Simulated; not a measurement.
# SrLi2SnS4: what the settings do to the optical spectrum

Aim: to see which settings the spectrum of SrLi2SnS4 depends on, and what each costs.

Method: DFT, LDA, plane-wave PAW, default files, scalar-relativistic, independent-particle optical response without local fields.

## Step 1: The starting structure

It takes space group I-42m (No. 121, tetragonal). Conventional cell: a = 6.659 Å, b = 6.659 Å, c = 7.918 Å, α = 90.00°, β = 90.00°, γ = 90.00°. Nearest to Sn lie 4 S at 2.37 Å. Nearest to Sr lie 8 S at 3.08 to 3.25 Å. Nearest to S lie 1 Sn at 2.37 Å and 2 Li at 2.47 Å and 2 Sr at 3.08 to 3.25 Å. Li has 4 S at 2.47 Å nearest. Farther neighbours and most contacts between anions are not listed.

## Step 2: Spectrum

With the density converged, the vertical transitions are summed over the zone.

input.yaml reads:

```yaml
crystal:
  lattice:
    - [-3.3295, 3.3295, 3.959]
    - [3.3295, -3.3295, 3.959]
    - [3.3295, 3.3295, -3.959]
  atoms:
    - { symbol: Sn, position: [0.0, 0.0, 0.0] }
    - { symbol: Sr, position: [0.5, 0.5, 0.0] }
    - { symbol: S, position: [0.37794, 0.96474, 0.0] }
    - { symbol: S, position: [0.62206, 0.62206, 0.5868] }
    - { symbol: S, position: [0.96474, 0.37794, 0.0] }
    - { symbol: S, position: [0.03526, 0.03526, 0.4132] }
    - { symbol: Li, position: [0.75, 0.25, 0.5] }
    - { symbol: Li, position: [0.25, 0.75, 0.5] }
kpoints:
  mp_grid: { grid: [5, 5, 5] }
scf:
  occupations: { method: fixed }
hamiltonian:
  xc: lda
  pseudopotentials: { kind: paw }
output:
  optics:
    e_range: [0, 14]
    de: 0.05
    sigma: 0.1
    nscf_kmesh: { grid: [6, 6, 6] }
    bands: { spectra_wanted_up_to: 14 }
```

On the command line:

```
> dft run input.yaml --threads 4 --pin off --max-ram 8192MiB --backend cpu --events-out ev --progress --plain --runs-dir out
```

Numbers of over 12 decimals in the logs are rounded to 6 here.

What it wrote:

```text
[...]
Crystal: 8 atoms, lattice volume = 175.551 Å³
Basis set: ecut = 420 eV, 3445 PW (Γ)
Bands: 35, of which v1, the nominal top of the filled ones, is band 27 counted from 1 (26 counted from 0)
[...]
Space group: I-42m (ITA 121), of the structure as read, at distance tolerance 5.6e-5 Å
k-points: 18 of 125 (time reversal used)
[...]
preconditioner: auto → Resta (q_TF=auto, 2.242 Å⁻¹)  ε∞=3.5  [insulator: Δε(μ)=2.468 eV  Ē_g=11.018 eV  n_scr=26 (ndim 8)  ℏωp=17.3 eV  f_vac=0.016  ε∞_Penn≈3.5]
[...]
SCF 1 converged in 10 iterations: F = -13215.430570 eV  dr2 = 1.19e-12
[...]
SCF converged after 10 iterations
Free energy (F): -13215.430570 eV
[...]
Fermi energy:    4.767256 eV
[...]
(head of the table of spectra)
# eps_inf(xx yy zz) = 6.121636 6.121636 5.872177
# eps_inf_bands = all
# eps_inf_summed_bands(xx yy zz) = 6.079359 6.079359 5.827931
# eps_inf_completed(xx yy zz) = 6.121636 6.121636 5.872177
# k_sum = mesh_cells
# eps2_relative_error = 0.0004
# eps_inf_relative_error = 0.0037
# f_sum_n_eff(xx yy zz) = 37.445802 37.445802 37.180631 of n_electrons = 54.000000
# f_sum_n_eff_momentum_only(xx yy zz) = 42.500182 42.500182 42.296916
# n_bands = 78
# n_bands_set_by = photon_energy
# valid_up_to_ev = 19.849612
# evaluated_top_ev = 65.150000
# all_electron_strengths = true
# band_completion = completed
# lanczos_steps = 8
# wanted_up_to_ev = 14.000000
# change_inside_cells = 0.0001 (estimated)
```

It took 2.3 min on 4 threads of Intel Xeon at 2.50GHz (Skylake/Cascade Lake), shared host; peak memory 1.7 GiB; 7.9 min of CPU time.

This step gave:

- electronic dielectric constant ε∞, mean over x, y and z (by symmetry where fewer were run): 6.038
- absorption onset, first axis (α over 10⁴ cm⁻¹, or the direct gap if that lies higher): 2.843 eV
- main peak of Im epsilon, first axis: 5.332 eV
- photocurrent from vertical transitions in a film 500 nm thick on a perfect mirror (two passes), AM1.5G, no front reflection, all carriers collected: 3.063 mA/cm²
- least direct gap on the mesh: 2.455 eV
- bands summed: 78
- spectra valid up to: 19.85 eV
- program's estimate of the k-sum error in Im epsilon: 0.04 %
- electrons in the f-sum: 37.45

Table of Im ε by photon energy; read off at these points:

| photon energy (eV) | E ∥ x or y | E ∥ z |
| --- | --- | --- |
| 2.500 | 9.6e-4 | 2.8e-4 |
| 2.750 | 0.0392 | 0.00820 |
| 3.000 | 1.02 | 0.864 |
| 3.250 | 6.65 | 5.11 |
| 3.350 | 8.21 | 5.28 |
| 3.500 | 7.09 | 4.52 |
| 3.750 | 4.45 | 2.42 |
| 4.000 | 2.79 | 2.79 |
| 4.250 | 4.21 | 3.20 |
| 4.500 | 6.36 | 6.45 |
| 4.750 | 6.42 | 7.70 |
| 5.000 | 9.06 | 8.38 |
| 5.250 | 11.3 | 10.4 |
| 5.300 | 12.1 | 10.8 |
| 5.350 | 12.1 | 10.6 |
| 5.500 | 10.6 | 8.73 |
| 5.750 | 8.86 | 9.23 |
| 6.000 | 8.75 | 9.59 |
| 6.250 | 8.13 | 10.4 |
| 6.500 | 7.52 | 10.3 |
| 6.750 | 7.07 | 8.38 |
| 7.000 | 6.70 | 7.06 |
| 7.250 | 5.56 | 6.23 |
| 7.500 | 4.91 | 5.54 |
| 7.750 | 3.77 | 4.15 |
| 8.000 | 4.06 | 3.83 |
| 8.250 | 4.64 | 3.07 |
| 8.300 | 4.75 | 2.97 |
| 8.500 | 4.31 | 2.95 |
| 8.750 | 3.35 | 3.02 |
| 9.000 | 3.09 | 2.89 |
| 9.250 | 2.90 | 2.48 |
| 9.500 | 3.15 | 2.33 |
| 9.750 | 3.02 | 2.44 |
| 10.000 | 2.79 | 2.41 |
| 10.250 | 2.90 | 2.27 |
| 10.500 | 2.71 | 2.34 |
| 10.750 | 2.73 | 2.38 |
| 11.000 | 2.34 | 2.41 |
| 11.250 | 2.17 | 2.06 |
| 11.500 | 1.72 | 1.64 |
| 11.750 | 1.41 | 1.59 |
| 12.000 | 1.15 | 1.37 |
| 12.250 | 0.999 | 1.33 |
| 12.500 | 0.937 | 0.975 |
| 12.750 | 0.840 | 0.791 |
| 13.000 | 0.724 | 0.791 |
| 13.250 | 0.656 | 0.857 |
| 13.500 | 0.592 | 0.699 |
| 13.750 | 0.580 | 0.743 |
| 14.000 | 0.569 | 0.766 |

The most distinct maxima of the Im ε (E ∥ x or y) lie at 3.35 and 5.35 eV, the highest at 5.35 eV. 

## Step 3: Scissors of 0.4 eV

The gap is opened by hand; the transitions move up and the static response falls.

Changes to input.yaml since step 2:

```diff
@@ -26,2 +26,3 @@
     sigma: 0.1
+    scissors: 0.4
     nscf_kmesh: { grid: [6, 6, 6] }
```

What it wrote:

```text
[...]
Crystal: 8 atoms, lattice volume = 175.551 Å³
Basis set: ecut = 420 eV, 3445 PW (Γ)
Bands: 35, of which v1, the nominal top of the filled ones, is band 27 counted from 1 (26 counted from 0)
[...]
k-points: 18 of 125 (time reversal used)
[...]
SCF 1 converged in 10 iterations: F = -13215.430570 eV  dr2 = 1.19e-12
[...]
SCF converged after 10 iterations
Free energy (F): -13215.430570 eV
[...]
Fermi energy:    4.767256 eV
[...]
(head of the table of spectra)
# eps_inf(xx yy zz) = 5.779011 5.779011 5.556892
# eps_inf_bands = all
# eps_inf_summed_bands(xx yy zz) = 5.736385 5.736385 5.512274
# eps_inf_completed(xx yy zz) = 5.779011 5.779011 5.556892
# k_sum = mesh_cells
# eps2_relative_error = 0.0004
# eps_inf_relative_error = 0.0038
# f_sum_n_eff(xx yy zz) = 37.347798 37.347798 37.068799 of n_electrons = 54.000000
# f_sum_n_eff_momentum_only(xx yy zz) = 42.399069 42.399069 42.187369
# n_bands = 77
# n_bands_set_by = photon_energy
# valid_up_to_ev = 19.530137
# evaluated_top_ev = 64.950000
# all_electron_strengths = true
# band_completion = completed
# lanczos_steps = 8
# wanted_up_to_ev = 14.000000
# change_inside_cells = 0.0001 (estimated)
```

Run time: 2.2 min. Hardware: 4 threads; peak memory 1.7 GiB; 7.7 min of CPU time.

This step gave:

- electronic dielectric constant ε∞, mean over x, y and z (by symmetry where fewer were run): 5.705
- absorption onset, first axis (α over 10⁴ cm⁻¹, or the direct gap if that lies higher): 3.233 eV
- main peak of Im epsilon, first axis: 5.732 eV
- photocurrent from vertical transitions in a film 500 nm thick on a perfect mirror (two passes), AM1.5G, no front reflection, all carriers collected: 1.076 mA/cm²
- least direct gap on the mesh: 2.855 eV
- bands summed: 77
- spectra valid up to: 19.53 eV
- electrons in the f-sum: 37.35

The runs together, line E ∥ x or y. Im ε, E ∥ x or y against photon energy; read off at these points:

| photon energy (eV) | base run | scissors of 0.4 eV |
| --- | --- | --- |
| 2.500 | 9.6e-4 | 0 |
| 2.750 | 0.0392 | 1.7e-5 |
| 3.000 | 1.02 | 0.00453 |
| 3.250 | 6.65 | 0.237 |
| 3.350 | 8.21 | 0.709 |
| 3.500 | 7.09 | 2.20 |
| 3.750 | 4.45 | 8.21 |
| 4.000 | 2.79 | 5.92 |
| 4.250 | 4.21 | 3.46 |
| 4.500 | 6.36 | 2.78 |
| 4.750 | 6.42 | 4.84 |
| 5.000 | 9.06 | 6.78 |
| 5.250 | 11.3 | 7.63 |
| 5.350 | 12.1 | 8.94 |
| 5.500 | 10.6 | 8.86 |
| 5.750 | 8.86 | 12.1 |
| 6.000 | 8.75 | 9.71 |
| 6.250 | 8.13 | 8.70 |
| 6.500 | 7.52 | 8.64 |
| 6.750 | 7.07 | 7.74 |
| 7.000 | 6.70 | 7.51 |
| 7.250 | 5.56 | 6.97 |
| 7.500 | 4.91 | 6.22 |
| 7.750 | 3.77 | 5.40 |
| 8.000 | 4.06 | 4.33 |
| 8.250 | 4.64 | 4.04 |
| 8.300 | 4.75 | 4.12 |
| 8.500 | 4.31 | 4.07 |
| 8.750 | 3.35 | 4.64 |
| 9.000 | 3.09 | 3.85 |
| 9.250 | 2.90 | 3.27 |
| 9.500 | 3.15 | 2.99 |
| 9.750 | 3.02 | 2.99 |
| 10.000 | 2.79 | 3.06 |
| 10.250 | 2.90 | 3.02 |
| 10.500 | 2.71 | 2.80 |
| 10.750 | 2.73 | 2.82 |
| 11.000 | 2.34 | 2.72 |
| 11.250 | 2.17 | 2.56 |
| 11.500 | 1.72 | 2.34 |
| 11.750 | 1.41 | 2.00 |
| 12.000 | 1.15 | 1.58 |
| 12.250 | 0.999 | 1.29 |
| 12.500 | 0.937 | 1.07 |
| 12.750 | 0.840 | 0.995 |
| 13.000 | 0.724 | 0.868 |
| 13.250 | 0.656 | 0.829 |
| 13.500 | 0.592 | 0.671 |
| 13.750 | 0.580 | 0.636 |
| 14.000 | 0.569 | 0.586 |

ε∞ goes from 6.04 to 5.70, the least direct gap goes from 2.46 to 2.86 eV, the onset goes from 2.84 to 3.23 eV and the main peak goes from 5.33 to 5.73 eV, at about the same cost.

## Step 4: Scissors of 0.8 eV

Changes to input.yaml since step 3:

```diff
@@ -26,3 +26,3 @@
     sigma: 0.1
-    scissors: 0.4
+    scissors: 0.8
     nscf_kmesh: { grid: [6, 6, 6] }
```

What it wrote:

```text
[...]
Crystal: 8 atoms, lattice volume = 175.551 Å³
Basis set: ecut = 420 eV, 3445 PW (Γ)
Bands: 35, of which v1, the nominal top of the filled ones, is band 27 counted from 1 (26 counted from 0)
[...]
k-points: 18 of 125 (time reversal used)
[...]
SCF 1 converged in 10 iterations: F = -13215.430570 eV  dr2 = 1.19e-12
[...]
SCF converged after 10 iterations
Free energy (F): -13215.430570 eV
[...]
Fermi energy:    4.767256 eV
[...]
(head of the table of spectra)
# eps_inf(xx yy zz) = 5.484154 5.484154 5.284053
# eps_inf_bands = all
# eps_inf_summed_bands(xx yy zz) = 5.441825 5.441825 5.239781
# eps_inf_completed(xx yy zz) = 5.484154 5.484154 5.284053
# k_sum = mesh_cells
# eps2_relative_error = 0.0004
# eps_inf_relative_error = 0.0038
# f_sum_n_eff(xx yy zz) = 37.347798 37.347798 37.068799 of n_electrons = 54.000000
# f_sum_n_eff_momentum_only(xx yy zz) = 42.399069 42.399069 42.187369
# n_bands = 77
# n_bands_set_by = photon_energy
# valid_up_to_ev = 19.930137
# evaluated_top_ev = 65.350000
# all_electron_strengths = true
# band_completion = completed
# lanczos_steps = 7
# wanted_up_to_ev = 14.000000
# change_inside_cells = 0.0001 (estimated)
```

Elapsed: 2.1 min, on 4 threads; peak memory 1.7 GiB; 7.5 min of CPU time.

This step gave:

- electronic dielectric constant ε∞, mean over x, y and z (by symmetry where fewer were run): 5.417
- absorption onset, first axis (α over 10⁴ cm⁻¹, or the direct gap if that lies higher): 3.624 eV
- main peak of Im epsilon, first axis: 6.132 eV
- photocurrent from vertical transitions in a film 500 nm thick on a perfect mirror (two passes), AM1.5G, no front reflection, all carriers collected: 0.3084 mA/cm²
- least direct gap on the mesh: 3.255 eV
- spectra valid up to: 19.93 eV

The Im ε, E ∥ x or y has structure finer than the step of the table below, so its rows give means over 0.5 eV, whole bins alone (the curve runs from 0 to 14 eV). Peaks (eV: height): base run 3.35: 8.21, 5.35: 12.1; scissors of 0.8 eV 4.15: 8.21, 6.15: 12.1.

The runs together, line E ∥ x or y. The Im ε, E ∥ x or y by photon energy; means over each step:

| photon energy (eV) | base run | scissors of 0.8 eV |
| --- | --- | --- |
| 2.0 | 0 | 0 |
| 2.5 | 0.00525 | 0 |
| 3.0 | 1.79 | 2.7e-5 |
| 3.5 | 6.68 | 0.121 |
| 4.0 | 3.33 | 4.77 |
| 4.5 | 5.86 | 5.02 |
| 5.0 | 8.70 | 3.86 |
| 5.5 | 10.6 | 6.95 |
| 6.0 | 8.65 | 10.4 |
| 6.5 | 7.57 | 9.39 |
| 7.0 | 6.52 | 8.27 |
| 7.5 | 4.78 | 7.24 |
| 8.0 | 4.11 | 5.89 |
| 8.5 | 4.15 | 4.22 |
| 9.0 | 3.11 | 4.35 |
| 9.5 | 3.04 | 3.62 |
| 10.0 | 2.89 | 3.00 |
| 10.5 | 2.76 | 3.04 |
| 11.0 | 2.41 | 2.83 |
| 11.5 | 1.76 | 2.66 |
| 12.0 | 1.16 | 2.19 |
| 12.5 | 0.927 | 1.48 |
| 13.0 | 0.739 | 1.04 |
| 13.5 | 0.605 | 0.858 |

ε∞ goes from 6.04 to 5.42, the least direct gap goes from 2.46 to 3.26 eV, the onset goes from 2.84 to 3.62 eV and the main peak goes from 5.33 to 6.13 eV, at about the same cost.

## Step 5: Scissors of 1.2 eV

Changes to input.yaml since step 4:

```diff
@@ -26,3 +26,3 @@
     sigma: 0.1
-    scissors: 0.8
+    scissors: 1.2
     nscf_kmesh: { grid: [6, 6, 6] }
```

What it wrote:

```text
[...]
Crystal: 8 atoms, lattice volume = 175.551 Å³
Basis set: ecut = 420 eV, 3445 PW (Γ)
Bands: 35, of which v1, the nominal top of the filled ones, is band 27 counted from 1 (26 counted from 0)
[...]
k-points: 18 of 125 (time reversal used)
[...]
SCF 1 converged in 10 iterations: F = -13215.430570 eV  dr2 = 1.19e-12
[...]
SCF converged after 10 iterations
Free energy (F): -13215.430570 eV
[...]
Fermi energy:    4.767256 eV
[...]
(head of the table of spectra)
# eps_inf(xx yy zz) = 5.226918 5.226918 5.044999
# eps_inf_bands = all
# eps_inf_summed_bands(xx yy zz) = 5.181736 5.181736 4.997602
# eps_inf_completed(xx yy zz) = 5.226918 5.226918 5.044999
# k_sum = mesh_cells
# eps2_relative_error = 0.0005
# eps_inf_relative_error = 0.0038
# f_sum_n_eff(xx yy zz) = 36.899848 36.899848 36.629160 of n_electrons = 54.000000
# f_sum_n_eff_momentum_only(xx yy zz) = 41.964092 41.964092 41.725717
# n_bands = 73
# n_bands_set_by = photon_energy
# valid_up_to_ev = 19.550709
# evaluated_top_ev = 64.750000
# all_electron_strengths = true
# band_completion = completed
# lanczos_steps = 8
# wanted_up_to_ev = 14.000000
# change_inside_cells = 0.0001 (estimated)
```

Wall time 2.2 min (4 threads); peak memory 1.6 GiB; 7.7 min of CPU time.

Numbers from this step:

```
electronic dielectric constant ε∞, mean over x, y and z (by symmetry where fewer were run) : 5.166
absorption onset, first axis (α over 10⁴ cm⁻¹, or the direct gap if that lies higher)      : 4.018 eV
main peak of Im epsilon, first axis                                                        : 6.532 eV
least direct gap on the mesh                                                               : 3.655 eV
bands summed                                                                               : 73
spectra valid up to                                                                        : 19.55 eV
program's estimate of the k-sum error in Im epsilon                                        : 0.05 %
electrons in the f-sum                                                                     : 36.90
```

The runs together, line E ∥ x or y. Im ε, E ∥ x or y against photon energy; read off at these points:

| photon energy (eV) | base run | scissors of 1.2 eV |
| --- | --- | --- |
| 2.500 | 9.6e-4 | 0 |
| 2.750 | 0.0392 | 0 |
| 3.000 | 1.02 | 0 |
| 3.250 | 6.65 | 0 |
| 3.350 | 8.21 | 0 |
| 3.500 | 7.09 | 0 |
| 3.750 | 4.45 | 0.00225 |
| 4.000 | 2.79 | 0.102 |
| 4.250 | 4.21 | 1.47 |
| 4.500 | 6.36 | 7.85 |
| 4.550 | 6.70 | 8.21 |
| 4.750 | 6.42 | 6.61 |
| 5.000 | 9.06 | 3.87 |
| 5.250 | 11.3 | 2.62 |
| 5.350 | 12.1 | 3.26 |
| 5.500 | 10.6 | 4.50 |
| 5.750 | 8.86 | 6.70 |
| 6.000 | 8.75 | 6.88 |
| 6.250 | 8.13 | 8.90 |
| 6.500 | 7.52 | 12.1 |
| 6.550 | 7.50 | 12.1 |
| 6.750 | 7.07 | 10.1 |
| 7.000 | 6.70 | 8.70 |
| 7.250 | 5.56 | 8.70 |
| 7.500 | 4.91 | 7.86 |
| 7.750 | 3.77 | 7.50 |
| 8.000 | 4.06 | 7.00 |
| 8.250 | 4.64 | 6.48 |
| 8.300 | 4.75 | 6.22 |
| 8.500 | 4.31 | 5.45 |
| 8.750 | 3.35 | 4.62 |
| 9.000 | 3.09 | 3.88 |
| 9.250 | 2.90 | 4.05 |
| 9.500 | 3.15 | 4.75 |
| 9.750 | 3.02 | 4.14 |
| 10.000 | 2.79 | 3.30 |
| 10.250 | 2.90 | 3.03 |
| 10.500 | 2.71 | 2.93 |
| 10.750 | 2.73 | 3.13 |
| 11.000 | 2.34 | 3.05 |
| 11.250 | 2.17 | 2.77 |
| 11.500 | 1.72 | 2.87 |
| 11.750 | 1.41 | 2.71 |
| 12.000 | 1.15 | 2.66 |
| 12.250 | 0.999 | 2.33 |
| 12.500 | 0.937 | 2.08 |
| 12.750 | 0.840 | 1.64 |
| 13.000 | 0.724 | 1.35 |
| 13.250 | 0.656 | 1.11 |
| 13.500 | 0.592 | 0.994 |
| 13.750 | 0.580 | 0.897 |
| 14.000 | 0.569 | 0.837 |

ε∞ goes from 6.04 to 5.17, the least direct gap goes from 2.46 to 3.66 eV, the onset goes from 2.84 to 4.02 eV and the main peak goes from 5.33 to 6.53 eV, at about the same cost.

## Step 6: Scissors of 1.6 eV

A scissors shift moves all empty bands up rigidly, as a cheap stand-in for the quasiparticle correction.

Changes to input.yaml since step 5:

```diff
@@ -26,3 +26,3 @@
     sigma: 0.1
-    scissors: 1.2
+    scissors: 1.6
     nscf_kmesh: { grid: [6, 6, 6] }
```

What it wrote:

```text
[...]
Crystal: 8 atoms, lattice volume = 175.551 Å³
Basis set: ecut = 420 eV, 3445 PW (Γ)
Bands: 35, of which v1, the nominal top of the filled ones, is band 27 counted from 1 (26 counted from 0)
[...]
k-points: 18 of 125 (time reversal used)
[...]
SCF 1 converged in 10 iterations: F = -13215.430570 eV  dr2 = 1.19e-12
[...]
SCF converged after 10 iterations
Free energy (F): -13215.430570 eV
[...]
Fermi energy:    4.767256 eV
[...]
(head of the table of spectra)
# eps_inf(xx yy zz) = 5.000328 5.000328 4.833530
# eps_inf_bands = all
# eps_inf_summed_bands(xx yy zz) = 4.955467 4.955467 4.786506
# eps_inf_completed(xx yy zz) = 5.000328 5.000328 4.833530
# k_sum = mesh_cells
# eps2_relative_error = 0.0005
# eps_inf_relative_error = 0.0039
# f_sum_n_eff(xx yy zz) = 36.899848 36.899848 36.629160 of n_electrons = 54.000000
# f_sum_n_eff_momentum_only(xx yy zz) = 41.964092 41.964092 41.725717
# n_bands = 73
# n_bands_set_by = photon_energy
# valid_up_to_ev = 19.950709
# evaluated_top_ev = 65.150000
# all_electron_strengths = true
# band_completion = completed
# lanczos_steps = 7
# wanted_up_to_ev = 14.000000
# change_inside_cells = 0.0001 (estimated)
```

Run time: 2.2 min. Hardware: 4 threads; peak memory 1.7 GiB; 7.6 min of CPU time.

Read-outs, printed or worked out from the files:

* electronic dielectric constant ε∞, mean over x, y and z (by symmetry where fewer were run): 4.945
* absorption onset, first axis (α over 10⁴ cm⁻¹, or the direct gap if that lies higher): 4.413 eV
* main peak of Im epsilon, first axis: 6.932 eV
* least direct gap on the mesh: 4.055 eV
* spectra valid up to: 19.95 eV

(Part 1 of 2 ends here.)

[Logs are printed without paths, hosts, clocks, repeated set-up lines and the standing remarks that a program may print on its own settings, such as how far it seeks lower states.]

[Hosts, paths, dates, database ids (printed as entryN), source tags and the programs' standing remarks are cut or masked in the printed files.]
